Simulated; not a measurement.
**Ti2Ga3: unfolded bands**

How much of the parent's band structure survives the superstructure in Ti2Ga3?

Calculated with an electronic-structure code; DFT, r2SCAN, plane-wave PAW, default files, scalar-relativistic.

**1. Set-up**

Symmetry: P4/m, No. 83, tetragonal system. Conventional cell: a = 6.284 Å, b = 6.284 Å, c = 4.010 Å, α = 90.00°, β = 90.00°, γ = 90.00°. Ga has 6 Ga at 2.71 to 2.95 Å and 6 Ti at 2.72 to 2.85 Å nearest. Ga has 4 Ti at 2.64 Å and 8 Ga at 2.90 Å nearest. Ga has 4 Ga at 2.72 Å and 8 Ti at 2.90 Å nearest. Nearest to Ti lie 9 Ga at 2.64 to 2.90 Å and 1 Ti at 2.87 Å. Farther neighbours are not listed.

**2. Effective bands**

The supercell folds the bands of 10 small cells together. Projecting each state on the small cell's wave vectors undoes that and gives the initial-state part of what angle-resolved photoemission maps, without matrix elements.

Input file input.yaml:

```yaml
crystal:
  lattice:
    - [6.284, 0.0, 0.0]
    - [0.0, 6.284, 0.0]
    - [0.0, 0.0, 4.01]
  atoms:
    - { symbol: Ga, position: [0.391, 0.814, 0.0] }
    - { symbol: Ga, position: [0.814, 0.609, 0.0] }
    - { symbol: Ga, position: [0.609, 0.186, 0.0] }
    - { symbol: Ga, position: [0.186, 0.391, 0.0] }
    - { symbol: Ga, position: [0.5, 0.5, 0.5] }
    - { symbol: Ga, position: [0.0, 0.0, 0.0] }
    - { symbol: Ti, position: [0.125, 0.691, 0.5] }
    - { symbol: Ti, position: [0.691, 0.875, 0.5] }
    - { symbol: Ti, position: [0.875, 0.309, 0.5] }
    - { symbol: Ti, position: [0.309, 0.125, 0.5] }
kpoints:
  mp_grid: { grid: [6, 6, 8] }
  band_path:
    path:
      - [[0.0, 0.0, 0.0], [0.0, 0.5, 0.0], [0.5, 0.5, 0.0], [0.0, 0.0, 0.0], [0.0, 0.0, 0.5], [0.0, 0.5, 0.5], [0.5, 0.5, 0.5], [0.0, 0.0, 0.5]]
      - [[0.0, 0.5, 0.0], [0.0, 0.5, 0.5]]
      - [[0.5, 0.5, 0.0], [0.5, 0.5, 0.5]]
    npoints: 5
scf:
  occupations: { method: fermi_dirac, width: 0.05 }
  n_extra_bands: 13
hamiltonian:
  xc: r2scan
  pseudopotentials: { kind: paw }
output:
  forces: true
  stress: true
  dos:
    projected: true
    de: 0.05
    e_range: [-30, 12]
    nscf_kmesh: { grid: [8, 8, 12] }
  fatbands: true
  eigenstates:
    kpoints:
      - [0.0, 0.0, 0.0]
      - [-0.04154242, 0.12462725, 0.0]
      - [-0.08308483, 0.2492545, 0.0]
      - [-0.12462725, 0.37388175, 0.0]
      - [-0.16616967, 0.498509, 0.0]
      - [-0.20771208, -0.37686375, 0.0]
      # [... 46 more points ...]
      - [-0.249254, -0.421388, 0.0]
      - [-0.3738815, -0.4629305, 0.0]
    e_range: [-9.0, 4.0]
    unfold: { supercell_matrix: [[-2, 2, 1], [1, -1, 2], [1, 1, -1]] }
```

Command:

```
dft run input.yaml --threads 4 --pin off --max-ram 10240MiB --backend cpu --events-out ev --progress --plain --runs-dir out
```

Numbers of over 12 decimals in the logs are rounded to 6 here.

Output:

```text
scf.n_extra_bands = 13 over 63 filled bands (N_el = 126.0): the run solves 76 bands
Engine: dft, x86_64-unknown-linux-gnu
Pseudopotentials: kind: paw
Pseudopotential: Ga, paw, valence charge 13, recommended cutoff 500 eV (meta_gga), Ga.paw
Pseudopotential: Ti, paw, valence charge 12, recommended cutoff 500 eV (meta_gga), Ti.paw
Functional definition: r2SCAN
  parameter k0 = 0.174
  parameter k1 = 0.065
  parameter a1 = 4.9479
  exchange = r2scan_x(k0 = k0, k1 = k1, a1 = a1)
  correlation = r2scan_c
Crystal: 10 atoms, lattice volume = 158.350 Å³
Basis set: ecut = 500 eV, 4059 PW (Γ), exchange–correlation on 192×192×120 points (64 copies of the dense FFT grid, shifted against one another)
Bands: 76, of which v1, the nominal top of the filled ones, is band 63 counted from 1 (62 counted from 0)
Symmetry: 8 space group operations
Space group: P4/m (ITA 83), of the structure as read, at distance tolerance 5.4e-5 Å
k-points: 55 of 288
Non-local potential: Ga, projectors of the file, l = 0: 2, l = 1: 2, l = 2: 3, l = 3: 1
Non-local potential: Ti, projectors of the file, l = 0: 3, l = 1: 2, l = 2: 3, l = 3: 1
PAW form: soft (Blöchl's): semilocal exchange-correlation on the pseudo side does not see the compensation charge
PAW frozen core: Ga, regenerated for the run's functional (the file was generated under x = pbe(κ = 0.804, μ = 0.219515), c = pbe(β = 0.066725))
PAW frozen core: Ti, regenerated for the run's functional (the file was generated under x = pbe(κ = 0.804, μ = 0.219515), c = pbe(β = 0.066725))
PAW one-centre angular grid: Ga, 590 points (default); XC on 160 Gauss nodes
PAW one-centre angular grid: Ti, 590 points (default); XC on 160 Gauss nodes
Initial density: superposition of atomic densities (neutral atoms: chi_scale 0, normalization atom), corrected by the library's trained network
Initial wavefunctions: pseudopotential atomic-orbital guess
Functional: x = r2scan, c = r2scan; τ floored in thin density (d = 2e-4 eV/Å³)
SCF iter   1: F=—  HF=-32764.109333 eV  |F-HF|=—  |Δ(HF+E_count)|=         —  Δρ=1.66e-2  dr2=5.09e-1  dr2_τ=5.76e-2  ethr=1.77e-3  ⟨swp⟩=5.9  Hψ=16772  notcnv=0  defer=13
preconditioner: auto → Kerker (q_TF=auto, 2.626 Å⁻¹)  [metal: Δε(μ)=0.012 eV  Ē_g=13.129 eV  σ=0.050 eV  W_gap=0.06  n_scr=46 (ndim 8)  ℏωp=28.6 eV  f_vac=0.000  D(μ)=5.72/eV (n_scr^D=46)]
SCF iter   2: F=—  HF=-32764.178727 eV  |F-HF|=—  |Δ(HF+E_count)|=   6.94e-2  Δρ=4.06e-3  dr2=1.41e-2  dr2_τ=7.16e-3  ethr=4.04e-4  ⟨swp⟩=3.0  Hψ=9074  notcnv=0  defer=139
SCF iter   3: F=—  HF=-32764.180563 eV  |F-HF|=—  |Δ(HF+E_count)|=   1.84e-3  Δρ=3.09e-3  dr2=8.40e-3  dr2_τ=4.33e-4  ethr=1.12e-5  ⟨swp⟩=2.0  Hψ=7202  notcnv=0  defer=139
SCF iter   4: F=—  HF=-32764.183086 eV  |F-HF|=—  |Δ(HF+E_count)|=   2.52e-3  Δρ=7.29e-4  dr2=9.29e-4  dr2_τ=5.83e-5  ethr=6.67e-6  ⟨swp⟩=2.0  Hψ=7202  notcnv=0  defer=139
SCF iter   5: F=—  HF=-32764.182822 eV  |F-HF|=—  |Δ(HF+E_count)|=   2.64e-4  Δρ=3.14e-4  dr2=2.60e-4  dr2_τ=3.31e-6  ethr=7.37e-7  ⟨swp⟩=2.0  Hψ=6642  notcnv=0  defer=139
SCF iter   6: F=—  HF=-32764.182883 eV  |F-HF|=—  |Δ(HF+E_count)|=   6.12e-5  Δρ=7.45e-5  dr2=2.36e-5  dr2_τ=4.50e-7  ethr=2.07e-7  ⟨swp⟩=3.0  Hψ=6939  notcnv=0  defer=139
SCF iter   7: F=—  HF=-32764.182890 eV  |F-HF|=—  |Δ(HF+E_count)|=   7.30e-6  Δρ=2.81e-5  dr2=2.66e-6  dr2_τ=4.59e-8  ethr=1.88e-8  ⟨swp⟩=2.0  Hψ=5057  notcnv=0  defer=139
SCF iter   8: F=—  HF=-32764.182891 eV  |F-HF|=—  |Δ(HF+E_count)|=   6.66e-7  Δρ=1.98e-5  dr2=6.25e-7  dr2_τ=1.12e-8  ethr=2.11e-9  ⟨swp⟩=2.0  Hψ=6654  notcnv=0  defer=139
SCF iter   9: F=-32764.182891 eV  HF=-32764.182891 eV  |F-HF|=7.64e-10  |Δ(HF+E_count)|=   4.21e-7  Δρ=6.83e-6  dr2=7.30e-8  dr2_τ=2.90e-9  ethr=7.94e-11  ⟨swp⟩=8.4  Hψ=19300  notcnv=0
SCF 1 converged in 9 iterations: F = -32764.182891 eV  dr2 = 7.30e-8
  greatest PAW one-centre occupation: 1.001 electrons in one spin orbital (limit 2), on the Ti atom at site 9 (counted from 0), in its partial waves of l = 1
NSCF: frozen V_eff on 48 k-points
NSCF: frozen V_eff on 126 k-points
[...]
SCF converged after 9 iterations
Free energy (F): -32764.182891 eV
Harris-Foulkes:  -32764.182891 eV  (|F-HF|=7.64e-10)
Internal energy: -32764.137705 eV  (E = F + TS)
E sigma→0 (E₀):  -32764.160298 eV
Entropy (-TS):   -0.045185 eV (-4.519 meV/atom)
Fermi energy:    13.098603 eV
--- Per-component energies (eV) ---
  E_band       = -685.484846
  E_kinetic    = 1788.034868
  E_local      = -13051.767715  (includes V_loc(G=0)·N_el)
  E_nonlocal   = 2581.375655
  E_hartree    = 6044.126591
  E_xc         = -752.873011
  E_vxc        = -899.924939  (∫ρ·V_xc dr)
  E_paw        = -16237.789922  (= ΣΔE_a)
  E_vpaw       = -3248.299973  (= ΣTr[D̂ρ^β])
  E_aug_tail   = 0.000145  (compensation charges beyond the density's cutoff)
  E_vtau       = 56.848403  (kinetic-family band-sum trace: ∫τ·v_τ [+ j·A + Jᵃ·Aᵃ] dr)
  E_ewald      = -13130.312069
  E_core_change = -4.932248  (= ΣΔE_core)
  E_smearing   = -0.045185  (= −TS)
  E_closure    = 0.000000  (closes the sum)
  Σ components = -32764.182891   (vs F -32764.182891, Δ=0.00e0)
--- Forces (eV/Å), atoms counted from 1 ---
  atom   1  Ga     0.13806976     0.14655102     0.00000000
  atom   2  Ga     0.14655102    -0.13806976     0.00000000
  atom   3  Ga    -0.13806976    -0.14655102     0.00000000
  atom   4  Ga    -0.14655102     0.13806976     0.00000000
  atom   5  Ga     0.00000000    -0.00000000     0.00000000
  atom   6  Ga    -0.00000000     0.00000000     0.00000000
  atom   7  Ti     0.10084686     0.23570093     0.00000000
  atom   8  Ti     0.23570093    -0.10084686     0.00000000
  atom   9  Ti    -0.10084686    -0.23570093     0.00000000
  atom  10  Ti    -0.23570093     0.10084686     0.00000000
  max |Σ_I F_I| component: 5.55e-17 eV/Å
--- Stress (GPa, compression-positive) ---
       -2.554988       0.000000       0.000000
       -0.000000      -2.554988       0.000000
        0.000000       0.000000      -2.595278
  P = ⅓ Tr σ = -2.5684 GPa (-25.684 kbar)
--- Band table (eV; the first three rows and the last of 55) ---
  k-point 0: bands = [... 59 lower, 12.4264, 12.4264, 12.5975, 12.5975, 12.7257, 14.0521, 14.3422, 14.3824, ... 9 higher]
  k-point 1: bands = [... 59 lower, 11.8989, 12.7411, 12.7467, 12.8955, 12.8955, 13.5050, 14.4509, 14.4950, ... 9 higher]
  k-point 2: bands = [... 59 lower, 11.3402, 12.5584, 12.7630, 13.0595, 13.0595, 13.4487, 14.2962, 14.5946, ... 9 higher]
  k-point 54: bands = [... 59 lower, 12.2627, 12.2627, 12.3881, 12.5231, 12.5231, 12.5892, 14.3831, 14.3831, ... 9 higher]
```

Elapsed: 50 s, on 4 threads of AMD EPYC 9R14 (Zen 4), shared host; peak memory 1.6 GiB; 3.3 min of CPU time.

Numbers from this step:

```yaml
free_energy: -32764.1829 eV
energy_at_zero_smearing: -32764.1603 eV
smearing_term_ts: 0.04519 eV
fermi_energy: 13.10 eV
symmetry_operations: 8
pressure: -2.568 GPa
zero_of_energy: Fermi level
share_of_occupied_states_in_no_projected_shell: 0.0031 of the occupied states in the window
dos_at_the_fermi_level: 5.963 states/eV/cell
```

A(k,E), total over k along the path and E. Zero: Fermi level.

Values in eV⁻¹, 12 rows by 16 columns, each cell a mean:
```
0.66 0.49 0.33 0.27 0.44 0.52 0.43 0.49 0.64 0.66 0.50 0.53 0.56 0.54 0.45 0.28
0.22 0.26 0.49 0.45 0.41 0.18 0.17 0.15 0.21 0.23 0.31 0.29 0.26 0.30 0.38 0.40
0.17 0.14 0.31 0.23 0.28 0.18 0.15 0.12 0.16 0.21 0.23 0.14 0.13 0.27 0.36 0.28
0.25 0.33 0.32 0.52 0.46 0.50 0.30 0.31 0.26 0.26 0.28 0.19 0.18 0.45 0.94 0.59
0.17 0.17 0.23 0.60 0.82 0.60 0.37 0.22 0.17 0.12 0.12 0.30 0.32 0.68 0.63 0.78
0.04 0.04 0.04 0.17 0.20 0.30 0.09 0.06 0.04 0.06 0.10 0.29 0.49 0.38 0.10 0.18
0.02 0.02 0.04 0.36 0.11 0.18 0.04 0.03 0.02 0.03 0.09 0.35 0.48 0.10 0.05 0.24
0.01 0.02 0.11 0.14 0.12 0.21 0.06 0.02 0.01 0.01 0.03 0.10 0.10 0.09 0.03 0.08
0.01 0.01 0.19 0.04 0.06 0.05 0.21 0.01 0.01 0.01 0.02 0.07 0.10 0.03 0.05 0.03
0.01 0.01 0.20 0.01 0.02 0.02 0.25 0.01 0.01 0.01 0.01 0.26 0.21 0.01 0.04 0.01
0.01 0.02 0.23 0.01 0.01 0.03 0.25 0.02 0.01 0.01 0.06 0.22 0.09 0.04 0.03 0.01
0.01 0.13 0.11 0.01 0.01 0.04 0.14 0.12 0.01 0.01 0.19 0.08 0.02 0.07 0.03 0.01
```
Columns: k along the path (Å⁻¹) from 0 to 7.07 (not evenly spaced); rows upwards: E (eV) from -8.70 to 2.34.

Electronic bands along the path, in eV, zero at the Fermi level; # counts the bands kept:

```csv
point,#15,#16,#17,#18,#19,#20,#21,#22
Γ,-0.67,-0.50,-0.50,-0.37,0.96,1.25,1.29,1.29
0.40 of the way,-0.70,-0.66,-0.33,-0.25,0.78,1.05,1.06,1.32
X,-0.87,-0.71,-0.64,0.27,0.43,0.76,1.36,1.48
0.40 of the way,-0.94,-0.86,-0.58,-0.02,0.53,0.76,1.51,1.61
M,-1.18,-1.00,-0.73,-0.73,0.80,0.80,1.58,1.69
0.60 of the way,-0.76,-0.69,-0.28,-0.10,0.27,1.14,1.25,1.36
Γ,-0.67,-0.50,-0.50,-0.37,0.96,1.25,1.29,1.29
0.60 of the way,-0.82,-0.33,-0.03,-0.03,0.50,1.20,1.46,1.46
Z,-1.41,-0.37,-0.17,-0.17,0.83,1.65,1.65,1.69
0.40 of the way,-1.11,-0.59,-0.19,0.23,0.89,1.47,1.51,1.56
R,-0.69,0.30,0.35,0.43,0.74,1.09,1.20,1.43
0.60 of the way,-0.63,-0.39,-0.31,0.22,0.44,1.14,1.25,1.56
A,-0.83,-0.71,-0.57,-0.57,-0.51,1.29,1.29,1.42
0.40 of the way,-0.70,-0.35,-0.35,0.77,0.91,0.96,1.29,1.37
Z,-1.41,-0.37,-0.17,-0.17,0.83,1.65,1.65,1.69
jump to X,-0.87,-0.71,-0.64,0.27,0.43,0.76,1.36,1.48
0.40 of the way,-0.92,-0.23,-0.16,0.42,0.48,0.93,1.10,1.33
R,-0.69,0.30,0.35,0.43,0.74,1.09,1.20,1.43
jump to M,-1.18,-1.00,-0.73,-0.73,0.80,0.80,1.58,1.69
0.40 of the way,-1.10,-0.44,-0.23,-0.23,0.98,1.26,1.26,1.30
A,-0.83,-0.71,-0.57,-0.57,-0.51,1.29,1.29,1.42
```

Of the projections kept (Ga s, Ga p, Ti s, Ti d, not projected), the largest for each band there; the rest of the weight can lie on other orbitals:

```csv
point,#15,#16,#17,#18,#19,#20,#21,#22
Γ,Ti d 0.71,Ti d 0.83,Ti d 0.83,Ti d 0.97,Ti d 0.89,Ti d 0.78,Ti d 0.85,Ti d 0.85
X,Ti d 0.73,Ti d 0.66,Ti d 0.62,Ti d 0.66,Ti d 0.72,Ti d 0.95,Ti d 0.79,Ti d 0.94
M,Ti d 0.58,Ti d 0.61,Ti d 0.83,Ti d 0.83,Ti d 0.94,Ti d 0.94,Ti d 0.48,Ti d 0.92
Γ,Ti d 0.71,Ti d 0.83,Ti d 0.83,Ti d 0.97,Ti d 0.89,Ti d 0.78,Ti d 0.85,Ti d 0.85
Z,Ti d 0.60,Ti d 0.97,Ti d 0.72,Ti d 0.72,Ti d 0.93,Ti d 0.90,Ti d 0.90,Ti d 0.91
R,Ti d 0.90,Ti d 0.73,Ti d 0.66,Ti d 0.88,Ti d 0.67,Ti d 0.94,Ti d 0.91,Ti d 0.74
```

Peaks of A(k,E) at the labelled points: for each region the eleven nearest the zero at most, each over 6 % of that point's highest, and the highest may be left out; weight and spread sum the levels within three half widths or 0.3 eV, so near peaks share levels. Peaks of the spectral function:

```csv
point,weight on,E (eV),A (1/eV),weight near the peak,rms spread of levels (eV)
Γ,total,-1.5,0.344,0.243,0.189
Γ,total,-0.38,0.483,0.336,0.158
Γ,total,1.86,1.349,1.008,0.201
X,total,-3.54,0.747,0.488,0.106
X,total,-2.4,0.356,0.187,0.123
X,total,-1.42,1.458,1.175,0.173
X,total,0.8,0.895,0.537,0
X,total,1.92,0.343,0.285,0.244
U,total,-5.1,0.325,0.232,0.188
U,total,-3.46,0.098,0.058,0.282
U,total,-1.84,1.161,1.217,0.271
U,total,-1.42,1.015,1.272,0.289
U,total,-0.08,0.468,0.303,0.151
U,total,1.04,0.551,0.496,0.227
U,total,2.14,0.529,0.474,0.236
K,total,-4.62,0.081,0.07,0.219
K,total,-4.22,0.085,0.07,0.219
K,total,-1.72,1.056,0.978,0.239
K,total,-1.02,1.003,0.948,0.26
K,total,0.62,0.179,0.072,0.075
K,total,1.8,0.697,0.652,0.24
K,total,2.26,0.638,0.883,0.362
L,total,-4.86,0.095,0.034,0.152
L,total,-3.9,0.786,0.469,0
L,total,-3.2,0.305,0.122,0
L,total,-2.34,0.826,0.675,0.21
L,total,-1.92,0.466,0.698,0.227
L,total,-0.7,0.099,0.034,0
L,total,0.4,0.255,0.214,0.189
L,total,0.74,0.273,0.333,0.348
L,total,1.22,0.33,0.594,0.391
L,total,1.78,0.694,0.799,0.37
L,total,2.32,0.6,0.674,0.291
W,total,-8.5,0.118,0.089,0.153
W,total,-3.12,0.104,0.058,0.149
W,total,-0.9,1.501,1.61,0.272
W,total,0.02,0.358,0.203,0.184
W,total,1.52,0.798,0.816,0.29
W,total,1.98,0.507,0.588,0.269
```

The DOS has structure finer than the step of the table below, so its rows give means over 0.5 eV, whole bins alone (the curve runs from -16.9 to 2.08 eV). Peaks (eV: height): total -15.03: 159; Ti 3d -0.72: 6.95, 0.88: 6.51, 1.48: 10.4, 1.77: 11.6; Ga 4p -2.02: 4.15; Ga 4s -7.22: 1.26, -6.42: 1.45, -5.92: 1.26, -5.03: 0.911; Ti 4s -10.43: 0.311, -9.22: 0.277, -4.03: 0.313, 1.77: 0.323.

* holds the states left over by the projection beside any projected weight of its own. DOS against E, zero at the Fermi level; means over each step; values in states/eV/cell:

```csv
E (eV),total,Ti 3d,Ga 4p,Ga 4s,Ti 4s,Ti 4p*,Ga 3d
-16.0,0,0,0,0,0,0,0
-15.5,29.8,0.0476,0.0645,0.0471,0.0310,0.00397,29.6
-15.0,90.2,0.114,0.148,0.0632,0.0393,0.0116,89.8
-14.5,0.0400,0,1.5e-5,0,0,0,0.0400
-14.0,0,0,0,0,0,0,0
-13.5,0,0,0,0,0,0,0
-13.0,0,0,0,0,0,0,0
-12.5,0,0,0,0,0,0,0
-12.0,0,0,0,0,0,0,0
-11.5,0.00931,4.5e-5,2.9e-4,0.00484,0.00407,4.4e-5,0
-11.0,0.470,0.00257,0.0458,0.240,0.177,0.00313,9.6e-4
-10.5,1.01,0.00816,0.194,0.511,0.287,0.0101,0.00257
-10.0,1.04,0.0142,0.266,0.535,0.211,0.0133,0.00392
-9.5,1.47,0.0307,0.420,0.747,0.245,0.0206,0.00688
-9.0,1.65,0.0559,0.530,0.802,0.230,0.0242,0.00815
-8.5,1.69,0.0842,0.574,0.815,0.185,0.0255,0.00932
-8.0,1.75,0.110,0.619,0.823,0.166,0.0254,0.0106
-7.5,2.27,0.171,0.785,1.07,0.195,0.0322,0.0161
-7.0,2.34,0.239,0.791,1.12,0.138,0.0323,0.0176
-6.5,2.45,0.321,0.751,1.22,0.103,0.0313,0.0216
-6.0,2.09,0.352,0.637,0.992,0.0670,0.0226,0.0176
-5.5,1.60,0.265,0.571,0.669,0.0615,0.0183,0.0114
-5.0,2.19,0.397,0.817,0.798,0.137,0.0260,0.0140
-4.5,1.93,0.347,0.848,0.487,0.211,0.0245,0.0103
-4.0,2.77,0.515,1.50,0.422,0.280,0.0357,0.0133
-3.5,3.18,0.664,1.85,0.353,0.254,0.0451,0.0153
-3.0,3.49,0.831,2.07,0.304,0.205,0.0577,0.0164
-2.5,5.13,1.55,2.96,0.305,0.200,0.0924,0.0225
-2.0,6.79,2.77,3.41,0.262,0.190,0.128,0.0314
-1.5,6.92,3.65,2.67,0.278,0.164,0.123,0.0326
-1.0,6.34,4.09,1.80,0.198,0.116,0.114,0.0273
-0.5,6.73,5.08,1.25,0.155,0.111,0.112,0.0255
0.0,4.97,3.78,0.835,0.142,0.0912,0.0955,0.0201
0.5,4.37,3.41,0.608,0.181,0.0649,0.0913,0.0177
1.0,6.69,5.47,0.762,0.183,0.110,0.144,0.0263
1.5,10.9,9.22,1.04,0.245,0.204,0.195,0.0290
```

Sums over each group's atoms; a table of it gives point samples, which can step over narrow peaks. The DOS of the group by E, zero at the Fermi level; 7 of 11 lines; values in states/eV:

```csv
E (eV),Ti7: Ti 3d,Ga1: Ga 4p,Ga1: Ga 4s,Ga6: Ga 4p,Ga5: Ga 4p,Ti7: Ti 4s,Ga5: Ga 4s
-16.0,0,0,0,0,0,0,0
-15.5,0.00914,0.0152,0.00982,8.3e-4,9.9e-4,0.00369,4.9e-4
-15.0,0.121,0.0881,0.0311,0.0327,0.0399,0.0321,0.0165
-14.5,0,0,0,0,0,0,0
-14.0,0,0,0,0,0,0,0
-13.5,0,0,0,0,0,0,0
-13.0,0,0,0,0,0,0,0
-12.5,0,0,0,0,0,0,0
-12.0,0,0,0,0,0,0,0
-11.5,0,0,0,0,0,0,0
-11.0,0.00261,0.0302,0.167,0.00611,0.00714,0.189,0.0534
-10.5,0.00840,0.141,0.358,0.0333,0.0312,0.305,0.133
-10.0,0.0140,0.173,0.353,0.0307,0.0597,0.205,0.124
-9.5,0.0300,0.253,0.528,0.0386,0.129,0.243,0.0830
-9.0,0.0559,0.360,0.520,0.0561,0.114,0.227,0.0803
-8.5,0.0839,0.408,0.514,0.0715,0.0890,0.181,0.0765
-8.0,0.108,0.426,0.516,0.0926,0.0893,0.161,0.0994
-7.5,0.167,0.557,0.650,0.129,0.0808,0.191,0.248
-7.0,0.242,0.562,0.712,0.136,0.0937,0.134,0.244
-6.5,0.347,0.453,0.984,0.159,0.214,0.113,0.126
-6.0,0.344,0.362,0.769,0.121,0.132,0.0646,0.101
-5.5,0.212,0.279,0.347,0.0844,0.101,0.0504,0.121
-5.0,0.416,0.550,0.549,0.151,0.154,0.143,0.128
-4.5,0.324,0.463,0.316,0.153,0.143,0.195,0.0724
-4.0,0.513,0.977,0.279,0.259,0.261,0.287,0.0773
-3.5,0.616,1.08,0.220,0.293,0.311,0.244,0.0538
-3.0,0.797,1.25,0.201,0.391,0.352,0.197,0.0526
-2.5,1.49,1.85,0.198,0.691,0.442,0.201,0.0644
-2.0,2.80,2.57,0.185,0.592,0.402,0.195,0.0468
-1.5,3.54,1.97,0.160,0.480,0.157,0.161,0.0854
-1.0,3.93,1.39,0.0915,0.238,0.167,0.109,0.0798
-0.5,5.72,0.933,0.0774,0.237,0.211,0.113,0.0829
0.0,4.11,0.547,0.0860,0.156,0.208,0.102,0.0428
0.5,3.41,0.422,0.121,0.0929,0.108,0.0658,0.0324
1.0,5.57,0.504,0.130,0.110,0.153,0.114,0.0223
1.5,9.32,0.652,0.140,0.175,0.194,0.210,0.0416
```

(Part 1 of 2 ends here.)

[Logs are printed without paths, hosts, clocks, repeated set-up lines and the standing remarks that a program may print on its own settings, such as how far it seeks lower states.]

[Hosts, paths, dates, database ids (printed as entryN), source tags and the programs' standing remarks are cut or masked in the printed files.]

[Maps of the electrostatic potential energy from the program leave out the sawtooth potential of an applied field or a dipole correction, so their vacuum need not be flat; work functions include it.]
